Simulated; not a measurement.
**Bands by layer and vacuum level of the (001) face of hcp Os (6-atom slab)**

Aim: the bands that angle-resolved photoemission would see on the (001) face of hcp Os (6-atom slab), and the vacuum level. Spin–orbit coupling is left out of the bands unless a step names it.

Calculated with an electronic-structure code; DFT, PBEsol, plane-wave PAW, default files, scalar-relativistic.

## Step 1: The structure

The cell holds 6 atoms: 6 Os. Its edges and angles: a = 2.734 Å, b = 2.734 Å, c = 26.799 Å, α = 90.0°, β = 90.0°, γ = 120.0°. It derives from Os. How the cell was made: stoichiometric; both faces alike. Regions: L1, 1 atom (1 Os); L2, 1 atom (1 Os); L3, 1 atom (1 Os); mid, 1 atom (1 Os); rest, 2 atoms (2 Os). Vacuum lies along c.

## Step 2: Layer-resolved bands, DOS and potential

This is the main run. States are solved along the surface zone's path and weighed by where they lie along the normal, since photoemission sees the top layers.

input.yaml reads:

```yaml
crystal:
  lattice:
    - [2.7341, 0.0, 0.0]
    - [-1.36705, 2.3678000565, 0.0]
    - [0.0, 0.0, 26.79925]
  atoms:
    - { symbol: Os, position: [0.6666666667, 0.3333333333, 0.6978230751] }
    - { symbol: Os, position: [0.3333333333, 0.6666666667, 0.620537726] }
    - { symbol: Os, position: [0.6666666667, 0.3333333333, 0.540296837] }
    - { symbol: Os, position: [0.3333333333, 0.6666666667, 0.459703163] }
    - { symbol: Os, position: [0.6666666667, 0.3333333333, 0.379462274] }
    - { symbol: Os, position: [0.3333333333, 0.6666666667, 0.3021769249] }
kpoints:
  mp_grid: { grid: [18, 18, 1] }
scf:
  occupations: { method: fermi_dirac, width: 0.05 }
  n_extra_bands: 8
hamiltonian:
  xc: pbesol
  pseudopotentials: { kind: paw }
output:
  forces: true
  write_potential: true
  volumetric_format: []
  dos:
    projected: true
    de: 0.05
    e_range: [-30, 12]
    method: { smearing: { sigma: 0.15, scheme: gaussian } }
  eigenstates:
    kpoints:
      - [0.33333333, 0.33333333, 0.0]
      - [0.31666667, 0.31666667, 0.0]
      - [0.3, 0.3, 0.0]
      - [0.28333333, 0.28333333, 0.0]
      - [0.26666667, 0.26666667, 0.0]
      - [0.25, 0.25, 0.0]
      # [... 40 more points ...]
      - [0.36666667, 0.26666667, 0.0]
      - [0.35, 0.3, 0.0]
    e_range: [-8.0, 4.0]
    unfold:
      supercell_matrix: [[1, 0, 0], [0, 1, 0], [0, 0, 1]]
      layers:
        axis: 3
        edges: [0.152919, 0.419582, 0.419682, 0.580317, 0.580417, 0.84708]
```

Command:

```
$ dft run input.yaml --threads 4 --pin off --max-ram 8192MiB --backend cpu --events-out ev --progress --plain --runs-dir out
```

Numbers of over 12 decimals in the logs are rounded to 6 here.

The log of the run:

```text
scf.n_extra_bands = 8 over 48 filled bands (N_el = 96.0): the run solves 56 bands
Engine: dft, x86_64-unknown-linux-gnu
Pseudopotentials: kind: paw
Pseudopotential: Os, paw, valence charge 16, recommended cutoff 420 eV (normal), Os.paw
Functional definition: PBEsol
  exchange = pbesol_x
  correlation = pbesol_c
Crystal: 6 atoms, lattice volume = 173.493 Å³
Basis set: ecut = 420 eV, 3419 PW (Γ), exchange–correlation on 40×40×360 points (8 copies of the dense FFT grid, shifted against one another)
Bands: 56, of which v1, the nominal top of the filled ones, is band 48 counted from 1 (47 counted from 0)
Symmetry: 12 space group operations
Space group: P-3m1 (ITA 164), of the structure as read, at distance tolerance 5.6e-5 Å
k-points: 37 of 324
Non-local potential: Os, projectors of the file, l = 0: 3, l = 1: 2, l = 2: 2, l = 3: 1
PAW form: soft (Blöchl's): semilocal exchange-correlation on the pseudo side does not see the compensation charge
PAW frozen core: Os, regenerated for the run's functional, and the local potential with it (the file was generated under x = pbe(κ = 0.804, μ = 0.219515), c = pbe(β = 0.066725))
PAW one-centre angular grid: Os, 590 points (default); XC on 64 Gauss nodes
Initial density: superposition of atomic densities (neutral atoms: chi_scale 0, normalization atom), corrected by the library's trained network
Initial wavefunctions: pseudopotential atomic-orbital guess
Functional: x = pbesol(κ = 0.804, μ = 0.123457), c = pbesol(β = 0.046)
SCF iter   1: F=—  HF=-67503.676586 eV  |F-HF|=—  |Δ(HF+E_count)|=         —  Δρ=8.92e-3  dr2=7.85e-1  ethr=1.77e-3  ⟨swp⟩=8.9  Hψ=10131  notcnv=0
preconditioner: auto → LDOS  [metal: Δε(μ)=0.020 eV  Ē_g=5.602 eV  σ=0.050 eV  W_gap=0.10  n_scr=20 (ndim 8)  ℏωp=19.5 eV  f_vac=0.470  D(μ)=3.84/eV (n_scr^D=16)  β→1.0]
SCF iter   2: F=—  HF=-67503.673262 eV  |F-HF|=—  |Δ(HF+E_count)|=   3.32e-3  Δρ=4.05e-3  dr2=8.89e-2  ethr=8.18e-4  ⟨swp⟩=2.7  Hψ=3239  notcnv=0  defer=36
SCF iter   3: F=—  HF=-67503.662978 eV  |F-HF|=—  |Δ(HF+E_count)|=   1.03e-2  Δρ=9.72e-4  dr2=4.23e-3  ethr=9.26e-5  ⟨swp⟩=2.5  Hψ=3683  notcnv=0  defer=36
SCF iter   4: F=—  HF=-67503.662189 eV  |F-HF|=—  |Δ(HF+E_count)|=   7.89e-4  Δρ=2.75e-4  dr2=3.66e-4  ethr=4.41e-6  ⟨swp⟩=2.7  Hψ=3674  notcnv=0  defer=36
SCF iter   5: F=—  HF=-67503.662193 eV  |F-HF|=—  |Δ(HF+E_count)|=   3.65e-6  Δρ=6.01e-5  dr2=4.07e-6  ethr=3.81e-7  ⟨swp⟩=2.4  Hψ=3384  notcnv=0  defer=36
SCF iter   6: F=—  HF=-67503.662195 eV  |F-HF|=—  |Δ(HF+E_count)|=   1.62e-6  Δρ=2.39e-5  dr2=1.84e-6  ethr=4.24e-9  ⟨swp⟩=3.0  Hψ=4428  notcnv=0  defer=36
SCF iter   7: F=—  HF=-67503.662195 eV  |F-HF|=—  |Δ(HF+E_count)|=   5.47e-7  Δρ=7.38e-6  dr2=2.01e-7  ethr=1.91e-9  ⟨swp⟩=2.9  Hψ=3772  notcnv=0  defer=36
SCF iter   8: F=-67503.662195 eV  HF=-67503.662195 eV  |F-HF|=5.26e-8  |Δ(HF+E_count)|=   1.90e-7  Δρ=2.79e-6  dr2=1.21e-8  ethr=1.04e-10  ⟨swp⟩=16.6  Hψ=17902  notcnv=0
SCF 1 converged in 8 iterations: F = -67503.662195 eV  dr2 = 1.21e-8
  greatest PAW one-centre occupation: 1.000 electrons in one spin orbital (limit 2), on the Os atom at site 4 (counted from 0), in its partial waves of l = 0
NSCF: frozen V_eff on 48 k-points
WARN: The output density's exchange-correlation potential varies sharply where the density is thin. Do not read a vacuum level from v_tot or v_xc, or from such a field of the output density. On a cell that repeats whose density bears no net charge and no dipole along the vacuum's axis use v_es (v_loc + v_h of the components); under efield.dipole_correction with no amplitude use v_es + v_field, which holds any externa [...]
SCF converged after 8 iterations
Free energy (F): -67503.662195 eV
Harris-Foulkes:  -67503.662195 eV  (|F-HF|=5.26e-8)
Internal energy: -67503.628941 eV  (E = F + TS)
E sigma→0 (E₀):  -67503.645568 eV
Entropy (-TS):   -0.033255 eV (-5.542 meV/atom)
Fermi energy:    9.752112 eV
--- Per-component energies (eV) ---
  E_band       = -1943.568967
  E_kinetic    = 3369.374338
  E_local      = -164470.273318  (includes V_loc(G=0)·N_el)
  E_nonlocal   = 8.399522
  E_hartree    = 81059.955129
  E_xc         = -1588.486531
  E_vxc        = -1698.686058  (∫ρ·V_xc dr)
  E_paw        = -53279.494077  (= ΣΔE_a)
  E_vpaw       = -1272.272267  (= ΣTr[D̂ρ^β])
  E_aug_tail   = -0.000465  (compensation charges beyond the density's cutoff)
  E_ewald      = 67395.408863
  E_core_change = 1.487598  (= ΣΔE_core)
  E_smearing   = -0.033255  (= −TS)
  E_closure    = 0.000000  (closes the sum)
  Σ components = -67503.662195   (vs F -67503.662195, Δ=0.00e0)
--- Forces (eV/Å), atoms counted from 1 ---
  atom   1  Os     0.00000000    -0.00000000    -0.04768832
  atom   2  Os     0.00000000     0.00000000     0.03699577
  atom   3  Os     0.00000000    -0.00000000     0.34469332
  atom   4  Os     0.00000000     0.00000000    -0.34469332
  atom   5  Os    -0.00000000    -0.00000000    -0.03699577
  atom   6  Os    -0.00000000     0.00000000     0.04768832
  max |Σ_I F_I| component: 5.55e-17 eV/Å
--- Band table (eV; the first three rows and the last of 37) ---
  k-point 0: bands = [... 44 lower, 7.4138, 7.4138, 7.8659, 8.5249, 8.5249, 9.3029, 9.3029, 9.5686, ... 4 higher]
  k-point 1: bands = [... 44 lower, 7.3734, 7.5034, 7.9144, 8.4470, 8.4805, 9.1752, 9.2662, 9.3653, ... 4 higher]
  k-point 2: bands = [... 44 lower, 7.5740, 7.7656, 7.8233, 8.2250, 8.4385, 8.6774, 9.0869, 9.2013, ... 4 higher]
  k-point 36: bands = [... 44 lower, 8.2928, 8.8675, 10.1409, 10.7537, 10.7537, 11.3028, 11.3028, 11.3424, ... 4 higher]
```

Elapsed: 11 s, on 4 threads of Intel Xeon at 2.80GHz (Skylake/Cascade Lake), shared host; peak memory 0.76 GiB; 41 s of CPU time.

This step gave:

```yaml
free_energy: -67503.6622 eV
energy_at_zero_smearing: -67503.6456 eV
smearing_term_ts: 0.03325 eV
fermi_energy: 9.752 eV
symmetry_operations: 12
zero_of_energy: Fermi level
share_of_occupied_states_in_no_projected_shell: 0.0227 of the occupied states in the window
dos_at_the_fermi_level: 4.047 states/eV/cell
work_function_upper_face: 5.442 eV
work_function_lower_face: 5.442 eV
```

A(k,E), total over k along the path and E. Zero: Fermi level.

Ten even steps from '0' (0.2 eV⁻¹) to '9' (10.1 eV⁻¹), each cell a mean:
```
331112321111011121135322222333
123101221122322111344111111111
112321231112221122341111210011
000122223223332223421221121000
000012332233333333312211122110
111112234332222333212111223111
221001234433233442222222223322
123112344432223543333333322321
233443335555555566533322222132
544443335667776665554211122335
222333334677778642343222212222
444334444359996433321111211244
223334432353234422100000122322
111233224420001343211111123311
334322333100000133332111112233
554333431000000012222222222345
443333310000000000122233333444
543223320000000000111122212345
234532122000000012322111123332
111332112100000122123322233311
000012111210001211112333332100
000001101122222101012333321000
```
Columns: k along the path (Å⁻¹) from 0 to 3.62; rows upwards: E (eV) from -7.7 to 1.19.

A(k,E), top over k along the path and E. Zero: Fermi level.

Values in eV⁻¹, 12 rows by 16 columns, each cell a mean:
```
1.21 0.80 0.57 1.02 0.68 0.64 0.66 0.64 0.63 0.69 1.56 1.07 0.84 0.75 1.13 1.22
0.52 0.84 1.01 0.93 0.96 0.80 1.16 0.94 0.83 1.24 1.22 0.70 0.71 0.73 0.38 0.50
0.42 0.34 0.63 1.15 1.17 1.36 1.24 1.39 1.20 1.28 0.74 0.77 0.56 0.80 0.60 0.44
0.70 0.53 0.46 0.98 1.51 1.30 0.90 1.06 1.41 0.98 0.91 0.82 0.79 0.78 1.15 0.72
1.14 1.51 1.26 1.16 1.75 1.80 1.73 1.79 2.08 2.02 1.36 1.04 0.90 0.94 0.95 1.15
1.53 1.33 1.36 1.15 1.68 2.47 2.71 2.58 2.03 1.48 1.70 1.14 0.90 0.79 1.04 1.46
1.05 1.07 1.21 1.45 1.17 1.67 2.07 1.95 1.26 0.96 0.52 0.47 0.53 0.73 0.79 1.06
0.65 0.91 1.16 1.01 1.24 0.71 0.28 0.41 1.14 1.13 0.74 0.55 0.54 0.69 1.10 0.70
1.84 1.50 1.21 1.28 0.62 0.15 0.10 0.12 0.29 0.79 0.94 0.84 0.73 0.84 1.10 1.75
1.44 1.21 1.13 1.09 0.44 0.10 0.07 0.08 0.16 0.56 0.67 0.76 0.85 0.82 1.12 1.45
0.57 0.95 1.02 0.54 0.81 0.30 0.10 0.14 0.71 0.85 1.01 1.00 0.86 1.09 1.13 0.61
0.11 0.14 0.34 0.46 0.39 0.85 0.71 0.87 0.57 0.41 0.69 1.04 1.17 0.98 0.33 0.11
```
Columns: k along the path (Å⁻¹) from 0 to 3.62; rows upwards: E (eV) from -7.7 to 1.19.

A(k,E), middle over k along the path and E. Zero: Fermi level.

Ten even steps from '_' (0.06 eV⁻¹) to '@' (4.06 eV⁻¹), each cell a mean:
```
......__..::::..........__............::==::......____......
____..____..::......::::::::::........----__..______________
____......__::::....................::--..__..__..__________
________......::..................::--::............________
________......::::................----......__..........____
............::::::::::::::::....::--::..........::..........
--::..______..::--::::--::----::--::......::::::..::::------
..::--..__..::::------::::::--==--::::::----------::::::....
____..--::::::----==============------::--::::..::....______
__....::--::::::==++++++==++++==++==------..____..........__
::....::::::::::--++************--::--==::............::..::
++++==----------==--++%%@@@@++--==----..........::....::==++
::::------::--::::--==--::--==--::::..__________..::::--::::
......::::::....----::______..--==--::........__....::::....
------::::::::----..__________..--------::..........::::::--
------::::------..______________..::::::::::::::::::::::----
==--::::----::..____________________..::::::------::::--====
++==--..::::::..______________________................::--++
::--++==--....::..________________........________..::::--::
....::----......::______________..::::::::........::----::..
________..::__....::__________..........::::::::------..____
__________..____....::..__..::..__..__..::----------..______
```
Columns: k along the path (Å⁻¹) from 0 to 3.62; rows upwards: E (eV) from -7.7 to 1.19.

Peaks of A(k,E) at the labelled points: for each region the eleven nearest the zero at most, each over 6 % of that point's highest, and the highest may be left out; weight and spread sum the levels within three half widths or 0.3 eV, so near peaks share levels. Peaks of the spectral function, the first 40 of 69 rows:

| point | weight on | E (eV) | A (1/eV) | weight near the peak | rms spread of levels (eV) |
| --- | --- | --- | --- | --- | --- |
| K | total | -6.5 | 2.5 | 2 | 0.239 |
| K | total | -5.84 | 6.242 | 6 | 0.248 |
| K | total | -5 | 6.063 | 5 | 0.179 |
| K | total | -3.36 | 5.113 | 4 | 0.132 |
| K | total | -2.58 | 6.793 | 4 | 0.032 |
| K | total | -1.46 | 3.726 | 3 | 0.275 |
| K | total | -0.9 | 2.22 | 3 | 0.275 |
| K | total | 0.4 | 2.258 | 1 | 0 |
| K | total | 1.02 | 4.239 | 5 | 0.276 |
| K | top | -5.86 | 1.786 | 1.799 | 0.268 |
| K | top | -5.02 | 2.426 | 1.844 | 0.151 |
| K | top | -3.34 | 1.403 | 0.98 | 0.131 |
| K | top | -2.58 | 3.178 | 1.945 | 0.031 |
| K | top | -1.48 | 0.966 | 0.824 | 0.29 |
| K | top | -0.9 | 0.745 | 0.824 | 0.29 |
| K | top | 0.4 | 0.919 | 0.417 | 0 |
| K | top | 1 | 1.859 | 1.457 | 0.268 |
| K | middle | -6.5 | 1.113 | 0.671 | 0.208 |
| K | middle | -5.84 | 2.674 | 2.399 | 0.216 |
| K | middle | -4.78 | 1.727 | 1.31 | 0.217 |
| K | middle | -3.54 | 2.463 | 2.04 | 0.131 |
| K | middle | -1.46 | 1.795 | 1.353 | 0.241 |
| K | middle | -0.92 | 0.729 | 1.353 | 0.241 |
| K | middle | 0.4 | 0.42 | 0.166 | 0 |
| Γ | total | -3.36 | 12.56 | 11 | 0.244 |
| Γ | total | -2.84 | 8.406 | 14 | 0.403 |
| Γ | total | -2.44 | 8.029 | 9 | 0.311 |
| Γ | total | -1.22 | 4.024 | 2 | 0 |
| Γ | total | -0.44 | 4.394 | 3 | 0.125 |
| Γ | total | 0.5 | 4.525 | 3 | 0.085 |
| Γ | top | -3.36 | 3.648 | 3.375 | 0.258 |
| Γ | top | -2.8 | 3.042 | 4.539 | 0.385 |
| Γ | top | -2.46 | 2.921 | 3.265 | 0.298 |
| Γ | top | -1.22 | 1.143 | 0.525 | 0 |
| Γ | top | -0.42 | 1.775 | 1.28 | 0.128 |
| Γ | top | 0.48 | 1.57 | 1.044 | 0.088 |
| Γ | middle | -3.36 | 5.262 | 4.247 | 0.218 |
| Γ | middle | -2.92 | 2.51 | 5.438 | 0.418 |
| Γ | middle | -2.38 | 2.302 | 2.469 | 0.341 |
| Γ | middle | -1.22 | 1.737 | 0.949 | 0 |

The DOS has structure finer than the step of the table below, so its rows give means over 0.5 eV, whole bins alone (the curve runs from -12.6 to 0.975 eV). Peaks (eV: height): total -6.42: 7.16, -4.42: 7.24, -3.52: 8.41, -2.62: 11.0; Os 5d -6.42: 6.02, -5.12: 6.48, -3.52: 7.78, -2.62: 10.3; Os 6s -8.72: 0.883, -8.03: 1.11, -7.62: 1.59, -2.12: 0.667; Os 6p* -2.23: 0.373, -1.32: 0.313, -0.23: 0.295, 0.47: 0.289.

* holds the states left over by the projection beside any projected weight of its own. Table of DOS by E, zero at the Fermi level; means over each step; values in states/eV/cell:

| E (eV) | total | Os 5d | Os 6s | Os 6p* |
| --- | --- | --- | --- | --- |
| -11.5 | 0 | 0 | 2.5e-6 | 0 |
| -11.0 | 0.0357 | 6.2e-5 | 0.0354 | 2.5e-4 |
| -10.5 | 0.181 | 7.9e-4 | 0.178 | 0.00187 |
| -10.0 | 0.317 | 0.00545 | 0.306 | 0.00533 |
| -9.5 | 0.434 | 0.0153 | 0.409 | 0.00939 |
| -9.0 | 0.482 | 0.0358 | 0.434 | 0.0120 |
| -8.5 | 0.734 | 0.0934 | 0.621 | 0.0191 |
| -8.0 | 1.50 | 0.559 | 0.913 | 0.0306 |
| -7.5 | 3.87 | 2.47 | 1.35 | 0.0503 |
| -7.0 | 4.91 | 3.70 | 1.15 | 0.0633 |
| -6.5 | 6.64 | 5.57 | 0.983 | 0.0896 |
| -6.0 | 4.74 | 4.08 | 0.574 | 0.0839 |
| -5.5 | 5.02 | 4.58 | 0.328 | 0.111 |
| -5.0 | 6.43 | 5.96 | 0.319 | 0.150 |
| -4.5 | 6.38 | 5.72 | 0.478 | 0.183 |
| -4.0 | 4.16 | 3.85 | 0.223 | 0.0876 |
| -3.5 | 7.63 | 7.07 | 0.397 | 0.166 |
| -3.0 | 7.23 | 6.76 | 0.307 | 0.160 |
| -2.5 | 10.2 | 9.37 | 0.496 | 0.312 |
| -2.0 | 8.19 | 7.34 | 0.527 | 0.325 |
| -1.5 | 5.54 | 4.81 | 0.426 | 0.300 |
| -1.0 | 4.55 | 4.04 | 0.253 | 0.250 |
| -0.5 | 4.70 | 4.12 | 0.312 | 0.263 |
| 0.0 | 4.29 | 3.76 | 0.282 | 0.244 |
| 0.5 | 5.15 | 4.72 | 0.206 | 0.217 |

Sums over each group's atoms; a table of it gives point samples, which can step over narrow peaks. DOS of the group against E, zero at the Fermi level; 7 of 10 lines; values in states/eV:

| E (eV) | other layers: Os 5d | layer 1: Os 5d | layer 2: Os 5d | layer 3: Os 5d | middle: Os 5d | other layers: Os 6s | layer 1: Os 6s |
| --- | --- | --- | --- | --- | --- | --- | --- |
| -12 | 0 | 0 | 0 | 0 | 0 | 0 | 0 |
| -11 | 1.2e-5 | 3.4e-6 | 8.5e-6 | 0 | 0 | 0.00373 | 6.3e-4 |
| -10 | 0.00234 | 7.5e-4 | 0.00159 | 7.9e-4 | 7.9e-4 | 0.107 | 0.0227 |
| -9 | 0.00670 | 0.00266 | 0.00404 | 0.00509 | 0.00509 | 0.101 | 0.0248 |
| -8 | 0.0984 | 0.0259 | 0.0725 | 0.0974 | 0.0974 | 0.269 | 0.0799 |
| -7 | 1.13 | 0.294 | 0.839 | 0.711 | 0.711 | 0.398 | 0.188 |
| -6 | 1.32 | 0.467 | 0.854 | 0.580 | 0.580 | 0.192 | 0.117 |
| -5 | 1.79 | 0.842 | 0.944 | 1.21 | 1.21 | 0.110 | 0.0711 |
| -4 | 1.12 | 0.496 | 0.621 | 0.560 | 0.560 | 0.0564 | 0.0428 |
| -3 | 2.15 | 1.08 | 1.07 | 0.973 | 0.973 | 0.109 | 0.0651 |
| -2 | 2.57 | 1.55 | 1.01 | 1.15 | 1.15 | 0.216 | 0.151 |
| -1 | 1.31 | 0.827 | 0.478 | 0.653 | 0.653 | 0.0855 | 0.0629 |
| 0 | 1.27 | 0.732 | 0.542 | 0.515 | 0.515 | 0.115 | 0.0955 |

This run's widths, added to any smearing of the DOS itself: Gaussian 0.45 eV, Lorentzian 0.1 eV plus 0.08 an eV of depth. The intensity by binding energy, zero at the Fermi level; values in % of the maximum within 13 eV:

| binding energy (eV) | 21.2 eV | 40.8 eV | 1486.7 eV | 5414.7 eV | 9251.7 eV |
| --- | --- | --- | --- | --- | --- |
| -1.0 | 1.95 | 1.89 | 1.97 | 1.98 | 2.01 |
| -0.5 | 3.82 | 3.75 | 3.85 | 3.88 | 3.92 |
| 0.0 | 25.9 | 25.7 | 26.1 | 26.2 | 26.5 |
| 0.5 | 49.8 | 49.3 | 50.0 | 50.2 | 50.5 |
| 1.0 | 52.1 | 51.4 | 52.3 | 52.5 | 52.8 |
| 1.5 | 61.9 | 60.7 | 62.3 | 62.7 | 63.2 |
| 2.0 | 85.3 | 84.5 | 85.7 | 86.0 | 86.3 |
| 2.5 | 99.8 | 99.7 | 99.8 | 99.8 | 99.7 |
| 3.0 | 83.4 | 81.0 | 83.8 | 83.8 | 83.7 |
| 3.5 | 73.9 | 69.8 | 74.9 | 75.1 | 75.1 |
| 4.0 | 57.9 | 54.7 | 58.7 | 58.9 | 59.1 |
| 4.5 | 61.4 | 58.2 | 62.3 | 62.7 | 63.0 |
| 5.0 | 62.2 | 58.6 | 63.1 | 63.5 | 63.8 |
| 5.5 | 54.3 | 51.1 | 55.3 | 55.8 | 56.3 |
| 6.0 | 50.2 | 47.1 | 51.5 | 52.5 | 53.7 |
| 6.5 | 50.1 | 46.5 | 51.9 | 53.4 | 55.4 |
| 7.0 | 39.4 | 35.9 | 41.4 | 43.4 | 45.9 |
| 7.5 | 25.9 | 23.4 | 27.9 | 30.1 | 32.9 |
| 8.0 | 13.4 | 12.0 | 14.9 | 16.8 | 19.2 |
| 8.5 | 6.41 | 5.79 | 7.51 | 8.94 | 10.9 |
| 9.0 | 3.69 | 3.35 | 4.52 | 5.63 | 7.15 |
| 9.5 | 2.43 | 2.21 | 3.07 | 3.95 | 5.15 |
| 10.0 | 1.73 | 1.58 | 2.21 | 2.87 | 3.77 |
| 10.5 | 1.31 | 1.20 | 1.62 | 2.06 | 2.65 |
| 11.0 | 1.03 | 0.948 | 1.21 | 1.46 | 1.79 |
| 11.5 | - | 0.776 | 0.940 | 1.07 | 1.25 |
| 12.0 | - | 0.650 | 0.766 | 0.849 | 0.960 |
| 12.5 | - | 0.555 | 0.644 | 0.702 | 0.781 |

Maxima picked by a test of local sharpness, so broad peaks and shoulders can be missing; peaks within 0.45 eV of a curve's cut are left out. Valence peaks, by row:

| photon energy (eV) | binding energy (eV) | height (% of the maximum within 13 eV) | main shell | its share (%) |
| --- | --- | --- | --- | --- |
| 21.2 | 6.35 | 50.99 | Os 5d | 99.67 |
| 21.2 | 4.75 | 63.25 | Os 5d | 99.74 |
| 21.2 | 2.5 | 100 | Os 5d | 99.73 |
| 40.8 | 6.3 | 47.56 | Os 5d | 99.86 |
| 40.8 | 4.75 | 59.82 | Os 5d | 99.9 |
| 40.8 | 2.45 | 100 | Os 5d | 99.9 |
| 1487 | 6.35 | 52.65 | Os 5d | 97.2 |
| 1487 | 4.8 | 64.18 | Os 5d | 98.73 |
| 1487 | 2.5 | 100 | Os 5d | 98.97 |
| 5415 | 6.35 | 54.07 | Os 5d | 93.7 |
| 5415 | 4.75 | 64.56 | Os 5d | 97.07 |
| 5415 | 2.45 | 100 | Os 5d | 97.59 |
| 9252 | 6.4 | 55.85 | Os 5d | 88.9 |
| 9252 | 4.75 | 64.87 | Os 5d | 94.87 |
| 9252 | 2.45 | 100 | Os 5d | 95.79 |

(Part 1 of 2 ends here.)

[Logs are printed without paths, hosts, clocks, repeated set-up lines and the standing remarks that a program may print on its own settings, such as how far it seeks lower states.]

[Hosts, paths, dates, database ids (printed as entryN), source tags and the programs' standing remarks are cut or masked in the printed files.]

[Maps of the electrostatic potential energy from the program leave out the sawtooth potential of an applied field or a dipole correction, so their vacuum need not be flat; work functions include it.]
